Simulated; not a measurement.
**PbSe (Clausthalite): G0W0 levels on several kinds of atomic data**

How far do the atomic datasets move the G0W0 levels of PbSe (Clausthalite)?

Program: an electronic-structure code. Level of theory: G0W0 on PBE, plane waves, several kinds of atomic data. Results are calculated unless marked as measured.

### Step 1. The structure

It takes space group Fm-3m (No. 225, cubic). Conventional cell: a = 6.121 Å, b = 6.121 Å, c = 6.121 Å, α = 90.00°, β = 90.00°, γ = 90.00°. Nearest to Pb lie 6 Se at 3.06 Å. Nearest to Se lie 6 Pb at 3.06 Å. Farther neighbours and most contacts between anions are not listed.

Structure file:

```cif
data_structure
_symmetry_space_group_name_H-M 'P 1'
_symmetry_Int_Tables_number 1
_cell_length_a 4.3284
_cell_length_b 4.3284
_cell_length_c 4.3284
_cell_angle_alpha 60.000
_cell_angle_beta 60.000
_cell_angle_gamma 60.000
_cell_volume 57.34
loop_
_atom_site_label
_atom_site_type_symbol
_atom_site_fract_x
_atom_site_fract_y
_atom_site_fract_z
_atom_site_occupancy
Pb1 Pb 0.00000 0.00000 0.00000 1
Se2 Se 0.50000 0.50000 0.50000 1
```

The cell and positions come from the Crystallography Open Database and are kept as given unless a step says otherwise. Spin-orbit coupling is left out unless a step names it.

### Step 2. PAW set soft_1 data

Now the one-shot GW correction: screening in the RPA, then the self-energy of the levels asked for. This step takes PAW set soft_1 files.

This step: G0W0 on PBE, plane waves, PAW; PAW set soft_1.

Input file input.yaml:

```yaml
crystal:
  lattice:
    - [0.0, 3.06065, 3.06065]
    - [3.06065, 0.0, 3.06065]
    - [3.06065, 3.06065, 0.0]
  atoms:
    - { symbol: Pb, position: [0.0, 0.0, 0.0] }
    - { symbol: Se, position: [0.5, 0.5, 0.5] }
kpoints:
  mp_grid: { grid: [4, 4, 4] }
hamiltonian:
  xc: pbe
  pseudopotentials: { kind: paw, paw: { folder: soft_1 } }
scf:
  occupations: { method: fixed }
gw:
  n_empty_bands: 239
  ecut_chi: 150.0
  qp_bands: [v6, c3]
  qp_kpoints: [[0, 0, 0]]
  screening: { model: contour_deformation }
```

On the command line:

```console
dft run input.yaml --threads 2 --pin off --max-ram 73728MiB --backend cuda --events-out ev --progress --plain --runs-dir out --devices 1 --max-vram 13GiB
```

Numbers of over 12 decimals in the logs are rounded to 6 here.

Output:

```text
GPUs: using 1 of 1 available (devices: 1).
Engine: dft, x86_64-unknown-linux-gnu
Pseudopotentials: kind: paw
Pseudopotential: Pb, paw, valence charge 14, recommended cutoff 420 eV (normal), soft_1/Pb.paw
Pseudopotential: Se, paw, valence charge 16, recommended cutoff 420 eV (normal), soft_1/Se.paw
Functional definition: PBE
  parameter kappa = 0.804
  parameter beta = 0.066725
  exchange = pbe_x(kappa = kappa, mu = beta*pi^2/3)
  correlation = pbe_c(beta = beta)
device memory: the entry about to start is reckoned to put 0.7 GiB on a device that reports 44.3 GiB free (of which the cap on the GPU budget leaves the run 13.0 GiB)
GPU FFT provider: cuFFT
GPU libraries: cuBLAS 13.8.2, cuFFT 12.4.0, cuSOLVER 12.3.4
Crystal: 2 atoms, lattice volume = 57.342 Å³
Basis set: ecut = 420 eV, 1139 PW (Γ)
Bands: 19, of which v1, the nominal top of the filled ones, is band 15 counted from 1 (14 counted from 0)
Symmetry: 48 space group operations
Space group: Fm-3m (ITA 225), of the structure as read, at distance tolerance 3.9e-5 Å
k-points: 8 of 64
Non-local potential: Pb, projectors of the file, l = 0: 2, l = 1: 2, l = 2: 2, l = 3: 1
Non-local potential: Se, projectors of the file, l = 0: 2, l = 1: 2, l = 2: 3, l = 3: 1
PAW form: soft (Blöchl's): semilocal exchange-correlation on the pseudo side does not see the compensation charge
PAW one-centre angular grid: Pb, 590 points (default); XC on 64 Gauss nodes
PAW one-centre angular grid: Se, 590 points (default); XC on 64 Gauss nodes
Initial density: superposition of atomic densities (chi_scale 0.1, normalization cell, long waves kept (reshape's long-wave potential 0.00 eV rms))
Initial wavefunctions: pseudopotential atomic-orbital guess
GPU buffer pool allocated for 27000 grid points (all kernels)
GPU transforms: local potential and band sums: pruned to the plane-wave sphere, on 30×30×30
Functional: x = pbe(κ = 0.804, μ = 0.219515), c = pbe(β = 0.066725)
SCF iter   1: F=—  HF=-17379.111915 eV  |F-HF|=—  |Δ(HF+E_count)|=         —  Δρ=2.11e-2  dr2=4.02e-1  ethr=3.10e-3  ⟨swp⟩=5.1  Hψ=627  notcnv=0  defer=11
preconditioner: auto → none  [insulator: Δε(μ)=0.450 eV  Ē_g=15.276 eV  n_scr=14 (ndim 8)  ℏωp=21.9 eV  f_vac=0.000  ε∞_Penn≈3.1]
SCF iter   2: F=—  HF=-17379.029610 eV  |F-HF|=—  |Δ(HF+E_count)|=   8.23e-2  Δρ=9.16e-3  dr2=4.60e-2  ethr=1.34e-3  ⟨swp⟩=2.5  Hψ=265  notcnv=0  defer=8
SCF iter   3: F=—  HF=-17379.021256 eV  |F-HF|=—  |Δ(HF+E_count)|=   8.35e-3  Δρ=4.28e-3  dr2=1.00e-2  ethr=1.53e-4  ⟨swp⟩=2.6  Hψ=306  notcnv=0  defer=11
SCF iter   4: F=—  HF=-17379.022050 eV  |F-HF|=—  |Δ(HF+E_count)|=   7.93e-4  Δρ=1.93e-3  dr2=2.08e-3  ethr=3.35e-5  ⟨swp⟩=2.9  Hψ=282  notcnv=0  defer=11
SCF iter   5: F=—  HF=-17379.022166 eV  |F-HF|=—  |Δ(HF+E_count)|=   1.16e-4  Δρ=4.11e-4  dr2=1.00e-4  ethr=6.93e-6  ⟨swp⟩=2.9  Hψ=264  notcnv=0  defer=11
SCF iter   6: F=—  HF=-17379.022192 eV  |F-HF|=—  |Δ(HF+E_count)|=   2.57e-5  Δρ=5.41e-5  dr2=1.46e-6  ethr=3.33e-7  ⟨swp⟩=2.0  Hψ=194  notcnv=0  defer=7
SCF iter   7: F=-17379.022192 eV  HF=-17379.022192 eV  |F-HF|=5.06e-9  |Δ(HF+E_count)|=   1.09e-7  Δρ=3.91e-6  dr2=7.74e-9  ethr=3.33e-10  ⟨swp⟩=4.5  Hψ=709  notcnv=0
SCF 1 converged in 7 iterations: F = -17379.022192 eV  dr2 = 7.74e-9
[...]
device memory: the entry about to start is reckoned to put 0.9 GiB on a device that reports 44.3 GiB free (of which the cap on the GPU budget leaves the run 13.0 GiB)
NSCF: frozen V_eff on 8 k-points
[...]
device memory: the entry about to start is reckoned to put 2.7 GiB on a device that reports 44.3 GiB free (of which the cap on the GPU budget leaves the run 13.0 GiB)
NSCF: frozen V_eff on 8 k-points
G₀W₀ screening: q 1/8
[... further progress lines ...]
device memory: the entry about to start is reckoned to put 0.3 GiB on a device that reports 44.2 GiB free (of which the cap on the GPU budget leaves the run 13.0 GiB)
NSCF: frozen V_eff on 1 k-points
SCF converged after 7 iterations
Free energy (F): -17379.022192 eV
Harris-Foulkes:  -17379.022192 eV  (|F-HF|=5.06e-9)
Internal energy: -17379.022192 eV  (E = F + TS)
E sigma→0 (E₀):  -17379.022192 eV
Fermi energy:    8.952970 eV
--- Per-component energies (eV) ---
  E_band       = -427.343176
  E_kinetic    = 402.954029
  E_local      = -3718.643125  (includes V_loc(G=0)·N_el)
  E_nonlocal   = -49.229056
  E_hartree    = 1810.553409
  E_xc         = -292.092382
  E_vxc        = -229.641175  (∫ρ·V_xc dr)
  E_paw        = -12520.857436  (= ΣΔE_a)
  E_vpaw       = -453.889519  (= ΣTr[D̂ρ^β])
  E_aug_tail   = -0.000372  (compensation charges beyond the density's cutoff)
  E_ewald      = -3011.707258
  E_smearing   = -0.000000  (= −TS)
  E_closure    = 0.000000  (closes the sum)
  Σ components = -17379.022192   (vs F -17379.022192, Δ=0.00e0)
--- Band table (eV; the first three rows and the last of 8) ---
  k-point 0: bands = [... 11 lower, 2.6486, 7.0751, 7.0751, 7.0751, 13.6708, 13.6708, 13.6708, 15.4792]
  k-point 1: bands = [... 11 lower, 1.3844, 7.2357, 7.2357, 7.9069, 11.1170, 11.8727, 11.8727, 15.4851]
  k-point 2: bands = [... 11 lower, 0.1519, 7.4827, 7.4827, 8.9530, 9.2475, 10.6578, 10.6578, 17.4956]
  k-point 7: bands = [... 11 lower, 0.9390, 4.7249, 4.7249, 8.1583, 10.8488, 13.9029, 13.9029, 16.6873]
--- G₀W₀: contour deformation, 8 samples at zero and on the imaginary axis and 3 off it, 64 q-points, 239 empty bands' worth ---
  eigenvalues of the whole cell's RPA ε∞ on this k-mesh (on a slab, of 1 + 4πα/V) = 108.0846, 108.0846, 108.0846; static W/v taken at q = 0 is 0.009252
  bands read: the sum over 254 bands ends inside a degenerate multiplet in 3 slots, whose members it reads at an even weight; the widest, k=1: bands 254 to 255 (counted from 1) at 1/2 each
  `?` marks the rows in doubt; gw_qp.tsv's column doubts and the gw_qp event give each row's grounds
    ik  band        ε_KS         Σx   Σc(E_QP)       V_xc       Z   E_QP_lin       E_QP  E_QP is
     0    10     -7.8786   -40.4987     6.3114   -32.2619  0.6658    -9.8101    -9.8041  root
     0    11     -4.6436   -22.6527     7.2280   -15.2688  0.5677    -4.8023    -4.7996  root ?
     0    12      2.6486   -20.1260     2.3543   -17.3353  0.7076     2.1759     2.2123  root ?
     0    13      7.0751   -16.8288     2.2130   -14.1877  0.6902     6.6110     6.6471  root ?
     0    14      7.0751   -16.8288     2.2130   -14.1877  0.6902     6.6110     6.6471  root ?
     0    15      7.0751   -16.8288     2.2130   -14.1877  0.6902     6.6110     6.6471  root ?
     0    16     13.6708    -8.5842    -4.9628   -13.4746  0.6902    13.5990    13.5985  root
     0    17     13.6708    -8.5842    -4.9628   -13.4746  0.6902    13.5990    13.5985  root
     0    18     13.6708    -8.5842    -4.9628   -13.4746  0.6902    13.5990    13.5985  root
```

It took 9.6 s on 1 × NVIDIA H100 80GB HBM3 (shared by 6 runs) with 2 threads of AMD EPYC 7R13 (Zen 3), shared host; peak memory 1.1 GiB; 11 s of CPU time.

This step gave:

```
bands summed                                 : 254
RPA ε∞ on this mesh (eigenvalues)            : 108.1, 108.1, 108.1
plane waves in the screening matrix          : 259
q-points in the mesh                         : 64
least direct G0W0 gap on the computed points : 6.951 eV
```

### Step 3. Hard PAW data

This step: G0W0 on PBE, plane waves, PAW.

input.yaml, as its differences from that of step 2:

```diff
@@ -12,3 +12,3 @@
   xc: pbe
-  pseudopotentials: { kind: paw, paw: { folder: soft_1 } }
+  pseudopotentials: { kind: paw, source: dft }
 scf:
```

Output:

```text
GPUs: using 1 of 1 available (devices: 1).
[...]
GPU FFT provider: cuFFT
GPU libraries: cuBLAS 13.8.2, cuFFT 12.4.0, cuSOLVER 12.3.4
Crystal: 2 atoms, lattice volume = 57.342 Å³
Basis set: ecut = 580 eV, 1837 PW (Γ)
Bands: 23, of which v1, the nominal top of the filled ones, is band 19 counted from 1 (18 counted from 0)
[... 1 set-up line left out ...]
[...]
k-points: 8 of 64
[...]
GPU buffer pool allocated for 46656 grid points (all kernels)
[...]
SCF iter   1: F=—  HF=-20763.380851 eV  |F-HF|=—  |Δ(HF+E_count)|=         —  Δρ=2.06e-2  dr2=3.12e-1  ethr=3.10e-3  ⟨swp⟩=4.0  Hψ=652  notcnv=0  defer=5
[...]
SCF iter   7: F=-20763.315257 eV  HF=-20763.315257 eV  |F-HF|=5.03e-9  |Δ(HF+E_count)|=   6.47e-7  Δρ=3.13e-6  dr2=3.08e-9  ethr=2.63e-10  ⟨swp⟩=5.1  Hψ=601  notcnv=0
SCF 1 converged in 7 iterations: F = -20763.315257 eV  dr2 = 3.08e-9
[...]
NSCF: frozen V_eff on 8 k-points
[...]
G₀W₀ screening: q 1/8
[... further progress lines ...]
[...]
SCF converged after 7 iterations
Free energy (F): -20763.315257 eV
[...]
Internal energy: -20763.315257 eV  (E = F + TS)
E sigma→0 (E₀):  -20763.315257 eV
Fermi energy:    10.537976 eV
[...]
--- Band table (eV; the first three rows and the last of 8) ---
  k-point 0: bands = [... 15 lower, 4.2329, 8.6555, 8.6555, 8.6555, 15.2557, 15.2557, 15.2557, 17.0586]
  k-point 1: bands = [... 15 lower, 2.9676, 8.8162, 8.8162, 9.4893, 12.7001, 13.4555, 13.4555, 17.0652]
  k-point 2: bands = [... 15 lower, 1.7349, 9.0633, 9.0633, 10.5380, 10.8285, 12.2401, 12.2401, 19.0776]
  k-point 7: bands = [... 15 lower, 2.5227, 6.3054, 6.3054, 9.7402, 12.4317, 15.4842, 15.4842, 18.2700]
[...]
0    14     -6.3011   -40.4730     6.6443   -32.2324  0.6638    -7.8769    -7.8974  root
     0    15     -3.0630   -22.6610     7.2750   -15.2742  0.5574    -3.1759    -3.1748  root ?
     0    16      4.2329   -20.1040     2.4390   -17.3151  0.7017     3.8622     3.8831  root
     0    17      8.6555   -16.8275     2.2085   -14.1858  0.6904     8.1824     8.2223  root ?
     0    18      8.6555   -16.8275     2.2085   -14.1858  0.6904     8.1824     8.2223  root ?
     0    19      8.6555   -16.8275     2.2085   -14.1858  0.6904     8.1824     8.2223  root ?
     0    20     15.2557    -8.5718    -4.9733   -13.4590  0.6897    15.1703    15.1696  root
     0    21     15.2557    -8.5718    -4.9733   -13.4590  0.6897    15.1703    15.1696  root
     0    22     15.2557    -8.5718    -4.9733   -13.4590  0.6897    15.1703    15.1696  root
```

The job ended after 13 s (1 × NVIDIA H100 80GB HBM3 (shared by 6 runs) with 2 threads; peak memory 1.1 GiB; 14 s of CPU time).

This step gave:

```yaml
bands_summed: 258
rpa_eps_infinity_on_this_mesh_eigenvalues: 111.7, 111.7, 111.7
plane_waves_in_the_screening_matrix: 259
q_points_in_the_mesh: 64
least_direct_g0w0_gap_on_the_computed_points: 6.947 eV
```

### Step 4. Norm-conserving data

This step: G0W0 on PBE, plane waves, norm-conserving pseudopotentials.

input.yaml, as its differences from that of step 3:

```diff
@@ -12,3 +12,3 @@
   xc: pbe
-  pseudopotentials: { kind: paw, source: dft }
+  pseudopotentials: { kind: nc }
 scf:
```

Output:

```text
GPUs: using 1 of 1 available (devices: 1).
[...]
GPU FFT provider: cuFFT
GPU libraries: cuBLAS 13.8.2, cuFFT 12.4.0, cuSOLVER 12.3.4
Crystal: 2 atoms, lattice volume = 57.342 Å³
Basis set: ecut = 1170.089609 eV, 5161 PW (Γ)
Bands: 19, of which v1, the nominal top of the filled ones, is band 15 counted from 1 (14 counted from 0)
[... 1 set-up line left out ...]
[...]
k-points: 8 of 64
[...]
0    13      7.6197   -16.8110     2.2210   -14.1744  0.6902     7.1715     7.2042  root
     0    14      7.6197   -16.8110     2.2210   -14.1744  0.6902     7.1715     7.2042  root
     0    15      7.6197   -16.8110     2.2210   -14.1744  0.6902     7.1715     7.2042  root
     0    16     14.2019    -8.6227    -4.9414   -13.5234  0.6904    14.1613    14.1611  root
     0    17     14.2019    -8.6227    -4.9414   -13.5234  0.6904    14.1613    14.1611  root
     0    18     14.2019    -8.6227    -4.9414   -13.5234  0.6904    14.1613    14.1611  root
[key lines of the parts left out:]
SCF converged after 7 iterations
Free energy (F): -5201.773298 eV
Fermi energy:    9.495997 eV
```

It took 15 s on 1 × NVIDIA H100 80GB HBM3 (shared by 6 runs) with 2 threads; peak memory 1.3 GiB.

Numbers from this step:

```
bands summed                                 : 254
RPA ε∞ on this mesh (eigenvalues)            : 110.1, 110.1, 110.1
plane waves in the screening matrix          : 259
least direct G0W0 gap on the computed points : 6.957 eV
```

### Step 5. All-electron data

This step: G0W0 on PBE, plane waves, all-electron datasets made for the crystal.

input.yaml, as its differences from that of step 4:

```diff
@@ -12,3 +12,3 @@
   xc: pbe
-  pseudopotentials: { kind: nc }
+  pseudopotentials: { kind: all_electron }
 scf:
```

Output:

```text
GPUs: using 1 of 1 available (devices: 1).
[...]
GPU FFT provider: cuFFT
GPU libraries: cuBLAS 13.8.2, cuFFT 12.4.0, cuSOLVER 12.3.4
Crystal: 2 atoms, lattice volume = 57.342 Å³
Basis set: ecut = 3630 eV, 28571 PW (Γ), exchange–correlation on 180×180×180 points (8 copies of the dense FFT grid, shifted against one another)
Bands: 70, of which v1, the nominal top of the filled ones, is band 58 counted from 1 (57 counted from 0)
[...]
0    57     16.5606   -16.8283     2.2102   -14.1944  0.6900    16.1007    16.1368  root ?
     0    58     16.5606   -16.8283     2.2102   -14.1944  0.6900    16.1007    16.1368  root ?
     0    59     23.1557    -8.5697    -4.9765   -13.4739  0.6915    23.0841    23.0835  root
     0    60     23.1557    -8.5697    -4.9765   -13.4739  0.6915    23.0841    23.0835  root
     0    61     23.1557    -8.5697    -4.9765   -13.4739  0.6915    23.0841    23.0835  root
[key lines of the parts left out:]
SCF converged after 8 iterations
Free energy (F): -634193.363725 eV
Fermi energy:    18.447028 eV
```

Run time: 54 s. Hardware: 1 × NVIDIA H100 80GB HBM3 (shared by 6 runs) with 2 threads; peak memory 3.3 GiB; 78 s of CPU time.

This step gave:

* bands summed: 297
* RPA ε∞ on this mesh (eigenvalues): 116.7, 116.7, 116.7
* plane waves in the screening matrix: 259
* least direct G0W0 gap on the computed points: 6.947 eV

### Step 6. The levels at Γ

PBE levels at Γ, in eV from the top filled level at Γ, which need not be the valence top:

```
band  PAW set soft_1  hard PAW  norm-conserving  all-electron
  v6         -14.954   -14.957          -14.939       -14.962
  v5         -11.719   -11.719          -11.718       -11.716
  v4          -4.426    -4.423           -4.434        -4.414
  v3           0.000     0.000            0.000         0.000
  v2           0.000     0.000            0.000         0.000
  v1           0.000     0.000            0.000         0.000
  c1           6.596     6.600            6.582         6.595
  c2           6.596     6.600            6.582         6.595
  c3           6.596     6.600            6.582         6.595
```

G0W0 levels at Γ, in eV from the top filled level at Γ, which need not be the valence top:

```
band  PAW set soft_1  hard PAW  norm-conserving  all-electron
  v6         -16.451   -16.120          -16.528       -16.094
  v5         -11.447   -11.397          -11.431       -11.392
  v4          -4.435    -4.339           -4.353        -4.328
  v3           0.000     0.000            0.000         0.000
  v2           0.000     0.000            0.000         0.000
  v1           0.000     0.000            0.000         0.000
  c1           6.951     6.947            6.957         6.947
  c2           6.951     6.947            6.957         6.947
  c3           6.951     6.947            6.957         6.947
```

Times are wall times on 1 × NVIDIA H100 80GB HBM3 (shared by 6 runs) with 2 threads of AMD EPYC 7R13 (Zen 3), shared host, good to a factor of about two.

```
           data  cutoff (eV)  plane waves  electrons   time  host memory (GiB)
 PAW set soft_1          420         1139       30.0  9.6 s                1.1
       hard PAW          580         1837       38.0   13 s                1.1
norm-conserving         1170         5161       30.0   15 s                1.3
   all-electron         3630        28571      116.0   54 s                3.3
```

### Step 7. Outcome

```
PAW set soft_1  : direct gap at Γ 6.95 eV (start 6.60 eV)
hard PAW        : direct gap at Γ 6.95 eV (start 6.60 eV)
norm-conserving : direct gap at Γ 6.96 eV (start 6.58 eV)
all-electron    : direct gap at Γ 6.95 eV (start 6.60 eV)
settings        : 4×4×4 mesh, 239 empty bands, screening to 150 eV
```

**Reading.** Against the all-electron run, the direct G0W0 gap at Γ differs by +0.005 eV (PAW set soft_1), +0.001 eV (hard PAW) and +0.01 eV (norm-conserving), and the starting gap by +0.001, +0.01 and −0.01 eV. The largest difference in any level is −0.43 eV, for v6 on norm-conserving data. All runs share mesh, empty bands and screening cutoff, which are modest; harder data converge more slowly in bands, so part of the differences is basis error. Where an edge is built on 6p states of lead, bismuth or thallium, scalar-relativistic gaps usually stand too wide, by a few tenths to over one eV. On this mesh the RPA ε∞ passes 90, more than nearly any semiconductor shows; a coarse mesh does this where one point with a narrow direct gap carries much weight. The screening is then too strong, and the G0W0 gap should not be taken as the material's. The many-body steps are scalar-relativistic: spin-orbit coupling is not in them.

[Paths, hosts, dates, memory and timing lines, banners, echoed tables and standing remarks are left out of the program output.]

[Logs are printed without paths, hosts, clocks, repeated set-up lines and the standing remarks that a program may print on its own settings, such as how far it seeks lower states.]

[Runs of the session that timed out or met a known fault of the program may be left out.]

[Cells called generated may have been cut or substituted from an entry of the Crystallography Open Database or the Materials Project.]

[Hosts, paths, dates, database ids (printed as entryN), source tags and the programs' standing remarks are cut or masked in the printed files.]
